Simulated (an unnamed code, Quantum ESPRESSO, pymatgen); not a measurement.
# ZnF2: is the PBE cell converged?, part 2 of 2

A determination of ZnF2 (doi:10.1107/S0108768100017353, 2001; from the Crystallography Open Database) has the symmetry P4_2/mnm by its coordinates and, in the standard setting, a = 4.7038 Å, c = 3.1336 Å, at 293 K. Of 2 other database entries left by a screen for date, conditions and known doubts (one for each paper, copies merged, outliers from papers on other subjects dropped), 2 agree within 0.3 % on the edges; their volumes differ by 0.0 to +0.1 %. The calculations give a static lattice, without the thermal and zero-point expansion that the measured cell holds, so a cell somewhat smaller than measured can be the better one. Before PBE is judged against this, how far do numerical settings and the program move its result?

Plane-wave DFT relaxations.

So far. Step 4 (PBE, k-mesh 8×8×12): PBE, k-mesh 8×8×12: volume error +5.6 %, against +5.6 % for PBE; the edges move by 0.00 % at most. Step 5 (PBE, norm-conserving): PBE, norm-conserving: volume error +5.2 %, against +5.6 % for PBE; the edges move by 0.11 % at most.

## 6. PBE, smearing 0.01 eV

Level of this step: DFT, PBE, plane waves, PAW files of the set soft_1, scalar-relativistic, no spin, cell and ions relaxed at zero pressure, no thermal or zero-point expansion; PAW set soft_1 (unnamed code).

This run takes the base input with another smearing width, since occupation smearing acts like an electronic temperature.

input.yaml

```yaml
crystal:
  lattice:
    - [4.7038, 0.0, 0.0]
    - [0.0, 4.7038, 0.0]
    - [0.0, 0.0, 3.1336]
  atoms:
    - { symbol: Zn, position: [0.0, 0.0, 0.0] }
    - { symbol: Zn, position: [0.5, 0.5, 0.5] }
    - { symbol: F, position: [0.3035, 0.3035, 0.0] }
    - { symbol: F, position: [0.1965, 0.8035, 0.5] }
    - { symbol: F, position: [0.6965, 0.6965, 0.0] }
    - { symbol: F, position: [0.8035, 0.1965, 0.5] }
kpoints:
  mp_grid: { grid: [6, 6, 9] }
scf:
  occupations: { method: fermi_dirac, width: 0.01 }
hamiltonian:
  xc: pbe
  pseudopotentials: { kind: paw, paw: { folder: soft_1 } }
relax:
  f_tol: 0.01
  max_steps: 60
  cell: { stress_tol: 0.02 }
output:
  forces: true
  stress: true
```

Run with:

```sh
$ dft run input.yaml --threads 4 --pin off --max-ram 10240MiB --backend cpu --events-out ev --progress --plain --runs-dir out
```

Numbers of over 12 decimals in the logs are rounded to 6 here.

The program printed:

```text
[...]
Crystal: 6 atoms, lattice volume = 69.333 Å³
Basis set: ecut = 420 eV, 1379 PW (Γ), exchange–correlation on 64×64×48 points (8 copies of the dense FFT grid, shifted against one another)
Bands: 32, of which v1, the nominal top of the filled ones, is band 26 counted from 1 (25 counted from 0)
Symmetry: 16 space group operations
[...]
k-points: 50 of 324
[...]
cell:  # Å, volume = 73.1909 Å³
    - [4.801254, 0, 0.0]
    - [0, 4.801254, 0.0]
    - [0.0, 0.0, 3.175029]
  atoms:
    - { symbol: Zn, position: [0, 0, 0.0] }
    - { symbol: Zn, position: [0.5, 0.5, 0.5] }
    - { symbol: F, position: [0.304404, 0.304404, 0.0] }
    - { symbol: F, position: [0.195596, 0.804404, 0.5] }
    - { symbol: F, position: [0.695596, 0.695596, 0.0] }
    - { symbol: F, position: [0.804404, 0.195596, 0.5] }
[key lines of the parts left out:]
SCF converged after 7 iterations
Free energy (F): -9874.214382 eV
Fermi energy:    4.648810 eV
P = ⅓ Tr σ = 0.0068 GPa (0.068 kbar)
```

Run time: 14 s. Hardware: 4 threads of Arm Neoverse V2, shared host; peak memory 0.42 GiB.

Conventional cell: a = 4.8012 Å (+2.07 %), c = 3.1750 Å (+1.32 %); volume 12.198 Å³ an atom.

PBE, smearing 0.01 eV: volume error +5.6 %, against +5.6 % for PBE; the edges move by 0.00 % at most, and across a gap the smearing has little to act on.

## 7. PBE (QE, GBRV)

Another program, Quantum ESPRESSO, with other potentials tests how much of the PBE result belongs to the implementation.

pw.in

```
&control
  calculation = 'vc-relax'
  pseudo_dir = './'
  outdir = './tmp'
  disk_io = 'none'
  tstress = .true.
  tprnfor = .true.
  forc_conv_thr = 3.89e-04
  etot_conv_thr = 1.0e-4
  nstep = 60
/
&system
  ibrav = 0
  nat = 6
  ntyp = 2
  ecutwfc = 40
  ecutrho = 240
  occupations = 'smearing'
  smearing = 'fd'
  degauss = 0.00367
/
&electrons
  conv_thr = 3.0e-08
  mixing_beta = 0.4
  electron_maxstep = 120
/
&ions
/
&cell
  press_conv_thr = 0.15
/
ATOMIC_SPECIES
  Zn 65.380 zn_pbe_v1.uspp.F.UPF
  F 18.998 f_pbe_v1.4.uspp.F.UPF
CELL_PARAMETERS angstrom
  4.70380000 0.00000000 0.00000000
  0.00000000 4.70380000 0.00000000
  0.00000000 0.00000000 3.13360000
ATOMIC_POSITIONS crystal
  Zn 0.00000000 0.00000000 0.00000000
  Zn 0.50000000 0.50000000 0.50000000
  F 0.30350000 0.30350000 0.00000000
  F 0.19650000 0.80350000 0.50000000
  F 0.69650000 0.69650000 0.00000000
  F 0.80350000 0.19650000 0.50000000
K_POINTS automatic
  6 6 9 0 0 0
```

Run with:

```sh
$ OMP_NUM_THREADS=1 mpirun -n 4 pw.x -nk 4 -in pw.in > pw.x.log
```

The program printed:

```text
Program PWSCF v.7.5 starts

     This program is part of the open-source Quantum ESPRESSO suite
     for quantum simulation of materials; please cite
         "P. Giannozzi et al., J. Phys.:Condens. Matter 21 395502 (2009);
         "P. Giannozzi et al., J. Phys.:Condens. Matter 29 465901 (2017);
         "P. Giannozzi et al., J. Chem. Phys. 152 154105 (2020);
          URL
     in publications or presentations arising from this work. More details at

[...]
0.00000000   0.00003046   0.00000000            0.00        4.48        0.00
   0.00000000   0.00000000   0.00002753            0.00        0.00        4.05

     Message from routine punch:
     Nothing written, as per user request (disk_io='none')

     [... timings left out ...]
=------------------------------------------------------------------------------=
   JOB DONE.
=------------------------------------------------------------------------------=
[key lines of the parts left out:]
!    total energy              =   -1117.95373050 Ry
the Fermi energy is     5.7100 ev
convergence has been achieved in  11 iterations
```

Conventional cell: a = 4.7825 Å (+1.67 %), c = 3.1787 Å (+1.44 %); volume 12.118 Å³ an atom.

The last calculation, on a fresh basis, leaves +0.43 GPa. That residue limits the comparison, and a cutoff test may show a larger error.

PBE (QE, GBRV): volume error +4.9 %, against +5.6 % for PBE; the edges move by 0.39 % at most, and its residual pressure of +0.43 GPa accounts for much of that.

## 8. Side by side

```
                  run  Δa (%)  Δc (%)     c/a  ΔV (%)  largest atom shift from the start (Å)  wall time
                  PBE   +2.07   +1.32  0.6613    +5.6                                  0.006       17 s
   PBE, cutoff 600 eV   +2.06   +1.29  0.6611    +5.5                                  0.006       15 s
   PBE, k-mesh 8×8×12   +2.07   +1.32  0.6613    +5.6                                  0.006       27 s
 PBE, norm-conserving   +1.96   +1.25  0.6616    +5.2                                  0.006       59 s
PBE, smearing 0.01 eV   +2.07   +1.32  0.6613    +5.6                                  0.006       14 s
       PBE (QE, GBRV)   +1.67   +1.44  0.6646    +4.9                                  0.003          –
```

The measured c/a is 0.6662. Shifts are changes of fractional coordinates times the final cell. The unnamed code times are on 4 threads of Arm Neoverse V2, shared host.

## 9. Summary of results

```
measured volume                  : 11.556 Å³ an atom
PBE, base settings               : 12.198 Å³ an atom (+5.6 %)
range over the runs of the table : +4.9 to +5.6 %
```

**Reading.** Among the runs of the table, settings and programs move the PBE volume by 0.7 points at most (PBE (QE, GBRV)) and single edges by 0.40 %, against a volume error of +5.6 % in the base run. A denser mesh and a higher cutoff move no edge by more than 0.04 %. Across programs and their potentials the volume differs by -0.7 points (PBE (QE, GBRV)); their own cutoffs and meshes weren't tested, so this compares set-ups and not programs. For PBE (QE, GBRV), its residual pressure of +0.43 GPa accounts for much of that. Thermal and zero-point motion add to the measured volume, from a few tenths of a percent in stiff or open networks to a few percent in soft salts, soft metals and crystals of the lightest elements. A static lattice lacks it, so the fair target lies below the measured volume, by an amount that wasn't calculated. The series held 18 more runs that this account leaves out, of which 6 used unsound settings on purpose. Their results may lie outside the ranges given here.

[Logs are printed without paths, hosts, clocks, repeated set-up lines and the standing remarks that a program may print on its own settings, such as how far it seeks lower states.]

[Hosts, paths, dates, database ids (printed as entryN), source tags and the programs' standing remarks are cut or masked in the printed files.]

[Quantum ESPRESSO's closing line is left out.]
